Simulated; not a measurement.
# KMgH3 (Pm-3m): how G0W0 depends on its starting point

One-shot GW is not self-consistent; how far does the start matter for KMgH3 (Pm-3m)?

Program: an electronic-structure code. Level of theory: G0W0 on several functionals, plane waves, PAW. Results are calculated unless marked as measured.

In doubt: masses and optical values from hybrid runs of this build are listed as unsure (step 4), which bears on the screening that GW takes from such a start.

## (1) Set-up

Symmetry: Pm-3m, No. 221, cubic system. Conventional cell: a = 4.025 Å, b = 4.025 Å, c = 4.025 Å, α = 90.00°, β = 90.00°, γ = 90.00°. Nearest to K lie 12 H at 2.85 Å. Nearest to Mg lie 6 H at 2.01 Å. Nearest to H lie 2 Mg at 2.01 Å and 8 H at 2.85 Å and 4 K at 2.85 Å. Farther neighbours are not listed.

The cell and positions come from the Crystallography Open Database and are kept as given unless a step says otherwise. The default PAW set here is soft_2. Its files were made with PBE.

## (2) G0W0 on LDA

Now the one-shot GW correction: screening in the RPA, then the self-energy of the levels asked for.

This step: G0W0 on LDA, plane waves, PAW.

input.yaml reads:

```yaml
crystal:
  lattice:
    - [4.025, 0.0, 0.0]
    - [0.0, 4.025, 0.0]
    - [0.0, 0.0, 4.025]
  atoms:
    - { symbol: K, position: [0.0, 0.0, 0.0] }
    - { symbol: Mg, position: [0.5, 0.5, 0.5] }
    - { symbol: H, position: [0.0, 0.5, 0.5] }
    - { symbol: H, position: [0.5, 0.0, 0.5] }
    - { symbol: H, position: [0.5, 0.5, 0.0] }
kpoints:
  mp_grid: { grid: [4, 4, 4] }
hamiltonian:
  xc: lda
scf:
  occupations: { method: fixed }
gw:
  n_empty_bands: 194
  ecut_chi: 120
  qp_bands: [v2, c2]
  qp_kpoints: band_edges
  screening: { model: contour_deformation }
```

The run is started by

```sh
> dft run input.yaml --threads 3 --pin off --max-ram 92160MiB --backend cuda --events-out ev --progress --plain --runs-dir out --devices 1 --max-vram 13GiB
```

Numbers of over 12 decimals in the logs are rounded to 6 here.

What it wrote:

```text
GPUs: using 1 of 1 available (devices: 1).
Engine: dft, x86_64-unknown-linux-gnu
Pseudopotentials: kind: paw
Pseudopotential: K, paw, valence charge 9, recommended cutoff 420 eV (normal), K.paw
Pseudopotential: Mg, paw, valence charge 10, recommended cutoff 420 eV (normal), Mg.paw
Pseudopotential: H, paw, valence charge 1, recommended cutoff 420 eV (normal), H.paw
Functional definition: SPW92
  exchange = slater_x
  correlation = pw_c
device memory: the entry about to start is reckoned to put 0.5 GiB on a device that reports 50.2 GiB free (of which the cap on the GPU budget leaves the run 13.0 GiB)
GPU FFT provider: cuFFT
GPU libraries: cuBLAS 13.8.2, cuFFT 12.4.0, cuSOLVER 12.3.4
Crystal: 5 atoms, lattice volume = 65.208 Å³
Basis set: ecut = 420 eV, 1309 PW (Γ)
Bands: 16, of which v1, the nominal top of the filled ones, is band 11 counted from 1 (10 counted from 0)
Symmetry: 48 space group operations
Space group: Pm-3m (ITA 221), of the structure as read, at distance tolerance 4.0e-5 Å
k-points: 10 of 64
Non-local potential: K, projectors of the file, l = 0: 3, l = 1: 2, l = 2: 2
Non-local potential: Mg, projectors of the file, l = 0: 3, l = 1: 2, l = 2: 1
Non-local potential: H, projectors of the file, l = 0: 2, l = 1: 1
PAW form: soft (Blöchl's): semilocal exchange-correlation on the pseudo side does not see the compensation charge
PAW frozen core: K, regenerated for the run's functional, and the local potential with it (the file was generated under x = pbe(κ = 0.804, μ = 0.219515), c = pbe(β = 0.066725))
PAW frozen core: Mg, regenerated for the run's functional, and the local potential with it (the file was generated under x = pbe(κ = 0.804, μ = 0.219515), c = pbe(β = 0.066725))
PAW one-centre angular grid: K, 110 points (default); XC on 64 Gauss nodes
PAW one-centre angular grid: Mg, 110 points (default); XC on 64 Gauss nodes
PAW one-centre angular grid: H, 110 points (default); XC on 64 Gauss nodes
Initial density: superposition of atomic densities (neutral atoms: chi_scale 0, normalization atom), corrected by the library's trained network
Initial wavefunctions: pseudopotential atomic-orbital guess
GPU buffer pool allocated for 19683 grid points (all kernels)
GPU transforms: local potential and band sums: pruned to the plane-wave sphere, on 27×27×27
Functional: x = slater, c = lda
SCF iter   1: F=—  HF=-3446.312682 eV  |F-HF|=—  |Δ(HF+E_count)|=         —  Δρ=1.16e-2  dr2=6.48e-2  ethr=1.77e-3  ⟨swp⟩=4.5  Hψ=744  notcnv=0  defer=21
preconditioner: auto → Resta (q_TF=auto, 2.276 Å⁻¹)  ε∞=2.4  [insulator: Δε(μ)=1.909 eV  Ē_g=13.402 eV  n_scr=18 (ndim 8)  ℏωp=15.9 eV  f_vac=0.000  ε∞_Penn≈2.4]
SCF iter   2: F=—  HF=-3446.289716 eV  |F-HF|=—  |Δ(HF+E_count)|=   2.30e-2  Δρ=5.02e-3  dr2=1.28e-2  ethr=2.94e-4  ⟨swp⟩=1.5  Hψ=245  notcnv=0  defer=22
SCF iter   3: F=—  HF=-3446.284713 eV  |F-HF|=—  |Δ(HF+E_count)|=   5.00e-3  Δρ=4.01e-4  dr2=5.94e-5  ethr=5.84e-5  ⟨swp⟩=2.0  Hψ=215  notcnv=0  defer=23
SCF iter   4: F=—  HF=-3446.284726 eV  |F-HF|=—  |Δ(HF+E_count)|=   1.29e-5  Δρ=8.65e-5  dr2=2.87e-6  ethr=2.70e-7  ⟨swp⟩=2.5  Hψ=254  notcnv=0  defer=19
SCF iter   5: F=—  HF=-3446.284725 eV  |F-HF|=—  |Δ(HF+E_count)|=   4.55e-7  Δρ=1.52e-5  dr2=1.15e-7  ethr=1.30e-8  ⟨swp⟩=2.8  Hψ=289  notcnv=0  defer=16
SCF iter   6: F=-3446.284725 eV  HF=-3446.284725 eV  |F-HF|=1.33e-9  |Δ(HF+E_count)|=   7.48e-8  Δρ=2.37e-6  dr2=4.55e-9  ethr=4.55e-10  ⟨swp⟩=6.3  Hψ=691  notcnv=0
SCF 1 converged in 6 iterations: F = -3446.284725 eV  dr2 = 4.55e-9
  greatest PAW one-centre occupation: 1.000 electrons in one spin orbital (limit 2), on the Mg atom at site 1 (counted from 0), in its partial waves of l = 0
device memory: the entry about to start is reckoned to put 0.6 GiB on a device that reports 50.2 GiB free (of which the cap on the GPU budget leaves the run 13.0 GiB)
NSCF: frozen V_eff on 10 k-points, pencils in batches of 32, up to order 64
the band table was solved once the SCF had ended and its energy, with any forces and stress, was formed, with the checks that follow a solve (860 applications of the Hamiltonian). They found nothing against the state; the energy, forces and stress were not computed again (output.eigenvalues in the input reference)
device memory: the entry about to start is reckoned to put 3.1 GiB on a device that reports 50.2 GiB free (of which the cap on the GPU budget leaves the run 13.0 GiB)
NSCF: frozen V_eff on 10 k-points
G₀W₀ screening: q 1/10
[... further progress lines ...]
SCF converged after 6 iterations
Free energy (F): -3446.284725 eV
Harris-Foulkes:  -3446.284725 eV  (|F-HF|=1.33e-9)
Internal energy: -3446.284725 eV  (E = F + TS)
E sigma→0 (E₀):  -3446.284725 eV
Fermi energy:    2.974988 eV
--- Per-component energies (eV) ---
  E_band       = -474.808411
  E_kinetic    = 369.130125
  E_local      = -2262.697483  (includes V_loc(G=0)·N_el)
  E_nonlocal   = 115.226893
  E_hartree    = 799.843932
  E_xc         = -188.213339
  E_vxc        = -235.487970  (∫ρ·V_xc dr)
  E_paw        = -1015.103298  (= ΣΔE_a)
  E_vpaw       = -60.665577  (= ΣTr[D̂ρ^β])
  E_aug_tail   = -0.003154  (compensation charges beyond the density's cutoff)
  E_ewald      = -1264.876380
  E_core_change = 0.407979  (= ΣΔE_core)
  E_smearing   = -0.000000  (= −TS)
  E_closure    = -0.000000  (closes the sum)
  Σ components = -3446.284725   (vs F -3446.284725, Δ=0.00e0)
--- Band table (eV; the first three rows and the last of 10) ---
  k-point 0: bands = [... 7 lower, -9.4532, -2.6506, 2.4810, 2.4810, 8.4659, 8.4659, 8.4659, 10.8138, ... 1 higher]
  k-point 1: bands = [... 7 lower, -9.4424, -2.0673, 1.5448, 2.7071, 8.2559, 8.2559, 8.9244, 9.5187, ... 1 higher]
  k-point 2: bands = [... 7 lower, -9.4315, -0.9549, 0.1003, 2.9750, 8.0348, 8.0348, 8.5165, 10.2954, ... 1 higher]
  k-point 9: bands = [... 7 lower, -9.5975, 0.8149, 0.8149, 0.8149, 5.0317, 8.3310, 8.3310, 8.3310, ... 1 higher]
--- G₀W₀: contour deformation, 7 samples at zero and on the imaginary axis and 1 off it, 64 q-points, 194 empty bands' worth ---
  eigenvalues of the whole cell's RPA ε∞ on this k-mesh (on a slab, of 1 + 4πα/V) = 3.5661, 3.5661, 3.5661; static W/v taken at q = 0 is 0.280416
  bands read: the sum over 205 bands ends inside a degenerate multiplet in 3 slots, whose members it reads at an even weight; the widest, k=0: bands 205 to 207 (counted from 1) at 1/3 each
  gw.qp_kpoints: band_edges: 7 of 10 stored k-points solved, in 1 pass; an edge of the gap read off the rows below is read off those points alone
    valence top: of the k-points left out ik 4 came nearest to being solved in a further pass, in band 11 (counted from 1, as in the quasiparticle table): it holds the edge there only if its correction is more favourable than any solved in that band by at least 0.864 eV; those differ by 0.055 eV
    conduction bottom: of the k-points left out ik 7 came nearest to being solved in a further pass, in band 12 (counted from 1, as in the quasiparticle table): it holds the edge there only if its correction is more favourable than any solved in that band by at least 1.847 eV; those differ by 0.303 eV
    ik  band        ε_KS         Σx   Σc(E_QP)       V_xc       Z   E_QP_lin       E_QP  E_QP is
     0    10      2.4810   -13.9904     1.9874   -10.6784  0.7639     1.1277     1.1564  root
     0    11      2.4810   -13.9904     1.9874   -10.6784  0.7639     1.1277     1.1564  root
     0    12      8.4659    -4.8888    -4.0236    -9.8045  0.7937     9.3707     9.3579  root
     0    13      8.4659    -4.8888    -4.0236    -9.8045  0.7937     9.3707     9.3579  root
     1    10      1.5448   -14.3132     2.2647   -10.7406  0.7549     0.2035     0.2368  root
     1    11      2.7071   -14.0955     1.9304   -10.8232  0.7655     1.3372     1.3653  root
     1    12      8.2559    -4.8110    -4.0729    -9.9117  0.7966     9.3003     9.2835  root
     1    13      8.2559    -4.8110    -4.0729    -9.9117  0.7966     9.3003     9.2835  root
     2    10      0.1003   -14.3184     2.7688   -10.2708  0.7326    -1.2230    -1.1785  root
     2    11      2.9750   -14.3176     1.9072   -11.0310  0.7663     1.5672     1.5957  root
     2    12      8.0348    -4.7188    -4.0868    -9.9323  0.8002     9.1812     9.1614  root
     2    13      8.0348    -4.7188    -4.0868    -9.9323  0.8002     9.1812     9.1614  root
     5    10      0.9837   -15.1687     2.5977   -11.2023  0.7465    -0.4259    -0.3851  root
     5    11      0.9837   -15.1687     2.5977   -11.2023  0.7465    -0.4259    -0.3851  root
     5    12      6.2398    -4.0155    -3.7383    -8.6547  0.8167     7.1505     7.1406  root
     5    13      8.9889    -5.9797    -4.1825   -10.9723  0.7714     9.8126     9.7990  root
     6    10      1.6157   -14.4737     2.2910   -10.8436  0.7549     0.2424     0.2767  root
     6    11      1.6157   -14.4737     2.2910   -10.8436  0.7549     0.2424     0.2767  root
     6    12      6.4085    -4.9155    -3.7259    -9.5443  0.8090     7.3214     7.3113  root
     6    13      8.9467    -4.2802    -4.2519    -9.6988  0.7976    10.1375    10.1133  root
     8    10      0.9006   -14.8701     2.6023   -10.9089  0.7449    -0.4995    -0.4582  root
     8    11      0.9006   -14.8701     2.6023   -10.9089  0.7449    -0.4995    -0.4582  root
     8    12      6.4846    -5.9341    -3.6902   -10.4479  0.7979     7.3169     7.3082  root
     8    13      7.0971    -4.2349    -3.8551    -8.9923  0.8106     8.0105     7.9994  root
     9    10      0.8149   -14.5659     2.6067   -10.6111  0.7430    -0.5746    -0.5333  root
     9    11      0.8149   -14.5659     2.6067   -10.6111  0.7430    -0.5746    -0.5333  root
     9    12      5.0317    -5.8914    -3.4798   -10.2290  0.8073     5.8972     5.8895  root
     9    13      8.3310    -4.4530    -3.9930    -9.2929  0.7988     9.1896     9.1779  root
```

Run time: 6.9 s. Hardware: 1 × NVIDIA H100 80GB HBM3 (shared by 6 runs) with 3 threads of AMD EPYC 7R13 (Zen 3), shared host; peak memory 1.1 GiB; 8.5 s of CPU time.

This step gave:

| Property | Result |
| --- | --- |
| bands summed | 205 |
| RPA ε∞ on this mesh (eigenvalues) | 3.566, 3.566, 3.566 |
| plane waves in the screening matrix | 179 |
| q-points in the mesh | 64 |
| G0W0 gap on the mesh | 4.294 eV |
| k of the valence top | 0, 0, -0.5 |
| k of the conduction bottom | -0.5, -0.5, -0.5 |
| starting gap on the mesh | 2.057 eV |
| Z at the valence top | 0.7663 |
| Z at the conduction bottom | 0.8073 |
| least direct G0W0 gap on the computed points | 6.423 eV |

The gap on the mesh goes from 2.06 eV to 4.29 eV, a correction of +2.24 eV. Between the two edge states, bare exchange in place of the xc potential would open the gap by 7.62 eV, and correlation takes back 5.39 eV.

## (3) G0W0 on r2SCAN

One-shot GW remembers its start. Another functional's orbitals and levels show by how much.

This step: G0W0 on r2SCAN, plane waves, PAW.

input.yaml: that of step 2 with these lines changed.

```diff
@@ -14,3 +14,3 @@
 hamiltonian:
-  xc: lda
+  xc: r2scan
 scf:
```

What it wrote:

```text
GPUs: using 1 of 1 available (devices: 1).
[...]
GPU FFT provider: cuFFT
GPU libraries: cuBLAS 13.8.2, cuFFT 12.4.0, cuSOLVER 12.3.4
Crystal: 5 atoms, lattice volume = 65.208 Å³
Basis set: ecut = 500 eV, 1647 PW (Γ), exchange–correlation on 120×120×120 points (64 copies of the dense FFT grid, shifted against one another)
Bands: 16, of which v1, the nominal top of the filled ones, is band 11 counted from 1 (10 counted from 0)
[... 1 set-up line as in the run before ...]
[...]
k-points: 10 of 64
[...]
GPU buffer pool allocated for 27000 grid points (all kernels)
[...]
SCF iter   1: F=—  HF=-3518.477783 eV  |F-HF|=—  |Δ(HF+E_count)|=         —  Δρ=5.43e-3  dr2=9.07e-3  dr2_τ=4.49e-3  ethr=1.77e-3  ⟨swp⟩=4.0  Hψ=814  notcnv=0  defer=22
[...]
SCF iter   6: F=-3518.514678 eV  HF=-3518.514678 eV  |F-HF|=7.03e-9  |Δ(HF+E_count)|=   1.10e-7  Δρ=7.33e-6  dr2=3.15e-8  dr2_τ=9.22e-10  ethr=4.55e-10  ⟨swp⟩=7.8  Hψ=865  notcnv=0
SCF 1 converged in 6 iterations: F = -3518.514678 eV  dr2 = 3.15e-8
[...]
NSCF: frozen V_eff on 10 k-points, pencils in batches of 32, up to order 64
[...]
NSCF: frozen V_eff on 10 k-points
G₀W₀ screening: q 1/10
[... further progress lines ...]
SCF converged after 6 iterations
Free energy (F): -3518.514678 eV
[...]
Internal energy: -3518.514678 eV  (E = F + TS)
E sigma→0 (E₀):  -3518.514678 eV
Fermi energy:    2.729329 eV
[...]
--- Band table (eV; the first three rows and the last of 10) ---
  k-point 0: bands = [... 7 lower, -10.0064, -2.7188, 2.3017, 2.3017, 9.2202, 9.2202, 9.2202, 11.5689, ... 1 higher]
  k-point 1: bands = [... 7 lower, -9.9965, -2.1408, 1.4210, 2.5011, 9.0178, 9.0178, 9.7080, 10.2600, ... 1 higher]
  k-point 2: bands = [... 7 lower, -9.9865, -1.0509, 0.0396, 2.7293, 8.8001, 8.8001, 9.2720, 11.0495, ... 1 higher]
  k-point 9: bands = [... 7 lower, -10.1377, 0.6720, 0.6720, 0.6720, 5.8397, 9.0585, 9.0585, 9.0585, ... 1 higher]
[...]
0    10      2.3017   -14.5425     1.9287   -11.3258  0.7868     0.9917     1.0138  root
     0    11      2.3017   -14.5425     1.9287   -11.3258  0.7868     0.9917     1.0138  root
     0    12      9.2202    -4.5954    -3.6887    -8.9132  0.8183     9.8541     9.8492  root
     0    13      9.2202    -4.5954    -3.6887    -8.9132  0.8183     9.8541     9.8492  root
     1    10      1.4210   -14.7414     2.1647   -11.2364  0.7797     0.0532     0.0808  root
     1    11      2.5011   -14.6543     1.8830   -11.4954  0.7879     1.2043     1.2252  root
     1    12      9.0178    -4.5921    -3.7277    -9.0790  0.8207     9.7840     9.7770  root
     1    13      9.0178    -4.5921    -3.7277    -9.0790  0.8207     9.7840     9.7770  root
[...]
9    10      0.6720   -14.9580     2.4548   -11.1181  0.7698    -0.7470    -0.7131  root
     9    11      0.6720   -14.9580     2.4548   -11.1181  0.7698    -0.7470    -0.7131  root
     9    12      5.8397    -5.4158    -3.2622    -9.2257  0.8292     6.3900     6.3874  root
     9    13      9.0585    -4.1788    -3.6476    -8.3899  0.8231     9.6258     9.6220  root
```

It took 12 s on 1 × NVIDIA H100 80GB HBM3 (shared by 6 runs) with 3 threads; peak memory 1.2 GiB; 14 s of CPU time.

Numbers from this step:

- bands summed: 205
- RPA ε∞ on this mesh (eigenvalues): 2.950, 2.950, 2.950
- plane waves in the screening matrix: 179
- q-points in the mesh: 64
- G0W0 gap on the mesh: 4.926 eV
- k of the valence top: 0, 0, -0.5
- k of the conduction bottom: -0.5, -0.5, -0.5
- starting gap on the mesh: 3.110 eV
- Z at the valence top: 0.7886
- Z at the conduction bottom: 0.8292
- least direct G0W0 gap on the computed points: 7.101 eV

Against the run with 4×4×4 mesh, 194 empty bands, screening to 120 eV on LDA, the gap moves by +0.63 eV, while the start moved by +1.05 eV.

## (4) G0W0 on HSE06

This step: G0W0 on HSE06, plane waves, PAW.

input.yaml: that of step 3 with these lines changed.

```diff
@@ -14,3 +14,3 @@
 hamiltonian:
-  xc: r2scan
+  xc: hse06
 scf:
```

What it wrote:

```text
GPUs: using 1 of 1 available (devices: 1).
[...]
davidson cushion auto → on  (no smearing: the cushion is to keep the highest requested band from converging to the state above it; pin scf.eigensolver.cushion to override)
[...]
GPU FFT provider: cuFFT
GPU libraries: cuBLAS 13.8.2, cuFFT 12.4.0, cuSOLVER 12.3.4
Crystal: 5 atoms, lattice volume = 65.208 Å³
Basis set: ecut = 420 eV, 1309 PW (Γ)
[...]
1    12      9.1586    -4.5180    -3.6400    -8.7958  0.8311     9.8006     9.7963  root
     1    13      9.1586    -4.5180    -3.6400    -8.7958  0.8311     9.8006     9.7963  root
[...]
9    10      0.1041   -14.8677     2.2330   -11.5741  0.7852    -0.9729    -0.9565  root
     9    11      0.1041   -14.8677     2.2330   -11.5741  0.7852    -0.9729    -0.9565  root
     9    12      5.8189    -5.4584    -3.2226    -9.2527  0.8395     6.3931     6.3906  root
     9    13      9.1630    -4.1740    -3.5756    -8.2498  0.8337     9.6657     9.6631  root
[key lines of the parts left out:]
Free energy (F): -3511.903043 eV
Fermi energy:    2.352412 eV
```

Run time: 13 s. Hardware: 1 × NVIDIA H100 80GB HBM3 (shared by 6 runs) with 3 threads; peak memory 1.2 GiB.

This step gave:

| Quantity | Value |
| --- | --- |
| bands summed | 205 |
| RPA ε∞ on this mesh (eigenvalues) | 2.824, 2.824, 2.824 |
| plane waves in the screening matrix | 179 |
| G0W0 gap on the mesh | 5.113 eV |
| k of the valence top | 0, 0, -0.5 |
| k of the conduction bottom | -0.5, -0.5, -0.5 |
| starting gap on the mesh | 3.467 eV |
| least direct G0W0 gap on the computed points | 7.347 eV |

Against the run with 4×4×4 mesh, 194 empty bands, screening to 120 eV on r2SCAN, the gap moves by +0.19 eV, while the start moved by +0.36 eV.

## (5) The starts together

All on the 4×4×4 mesh with 194 empty bands and screening to 120 eV. Times are wall times on 1 × NVIDIA H100 80GB HBM3 (shared by 6 runs) with 3 threads of AMD EPYC 7R13 (Zen 3), shared host, good to a factor of about two.

| start | starting gap (eV) | shift (eV) | G0W0 gap (eV) | RPA ε∞ (harmonic mean) | Z (valence, conduction) | time |
| --- | --- | --- | --- | --- | --- | --- |
| LDA | 2.06 | +2.24 | 4.29 | 3.57 | 0.77, 0.81 | 6.9 s |
| r2SCAN | 3.11 | +1.82 | 4.93 | 2.95 | 0.79, 0.83 | 12 s |
| HSE06 | 3.47 | +1.65 | 5.11 | 2.82 | 0.80, 0.84 | 13 s |

The parts of the quasiparticle energy at the two band edges (eV; QP = start + Σx + Σc − Vxc):

| run | edge | start | Σx | Σc | Vxc | Z | QP |
| --- | --- | --- | --- | --- | --- | --- | --- |
| LDA | valence top | 2.98 | -14.32 | 1.91 | -11.03 | 0.77 | 1.60 |
| LDA | conduction bottom | 5.03 | -5.89 | -3.48 | -10.23 | 0.81 | 5.89 |
| r2SCAN | valence top | 2.73 | -14.85 | 1.86 | -11.72 | 0.79 | 1.46 |
| r2SCAN | conduction bottom | 5.84 | -5.42 | -3.26 | -9.23 | 0.83 | 6.39 |
| HSE06 | valence top | 2.35 | -14.75 | 1.69 | -11.98 | 0.80 | 1.28 |
| HSE06 | conduction bottom | 5.82 | -5.46 | -3.22 | -9.25 | 0.84 | 6.39 |

For a hybrid start, Vxc holds its share of exact exchange.

## (6) What came out

- G0W0@LDA: 4.29 eV (start 2.06 eV)
- G0W0@r2SCAN: 4.93 eV (start 3.11 eV)
- G0W0@HSE06: 5.11 eV (start 3.47 eV)
- known limits: not at the basis limit; coarse k mesh

**Reading.** The starting gaps span 1.41 eV and the G0W0 gaps 0.82 eV. Between LDA and HSE06, 0.82 eV of the 1.41 eV survives, 58 %. HSE06 screens less than LDA (ε∞ 2.82 against 3.57). Of the 0.82 eV by which its G0W0 gap is higher, the correlation part gives +0.47 eV, and exchange with the one-particle terms, which follow the orbitals, +0.35 eV. The smallest correction, +1.65 eV, is on HSE06, the start nearest to reproducing itself. Bands and cutoff are finite, so the gap is not at the basis limit. The miss can reach some tenths of an eV and take either sign; the mesh is an error of its own. The 4×4×4 mesh is coarse for this cell (its supercell is 16 Å along the shortest edge). The RPA ε∞ on it, from the LDA start, is 3.57; such meshes misread the long-range screening, most where the gap is narrow. This is the ideal cubic cell; many perovskites, halides above all, are cubic only on average, and local tilts or off-centring can widen the gap.

[Paths, hosts, dates, memory and timing lines, banners, echoed tables and standing remarks are left out of the program output.]

[Logs are printed without paths, hosts, clocks, repeated set-up lines and the standing remarks that a program may print on its own settings, such as how far it seeks lower states.]

[Runs of the session that timed out or met a known fault of the program may be left out.]

[Cells called generated may have been cut or substituted from an entry of the Crystallography Open Database or the Materials Project.]

[Hosts, paths, dates, database ids (printed as entryN), source tags and the programs' standing remarks are cut or masked in the printed files.]
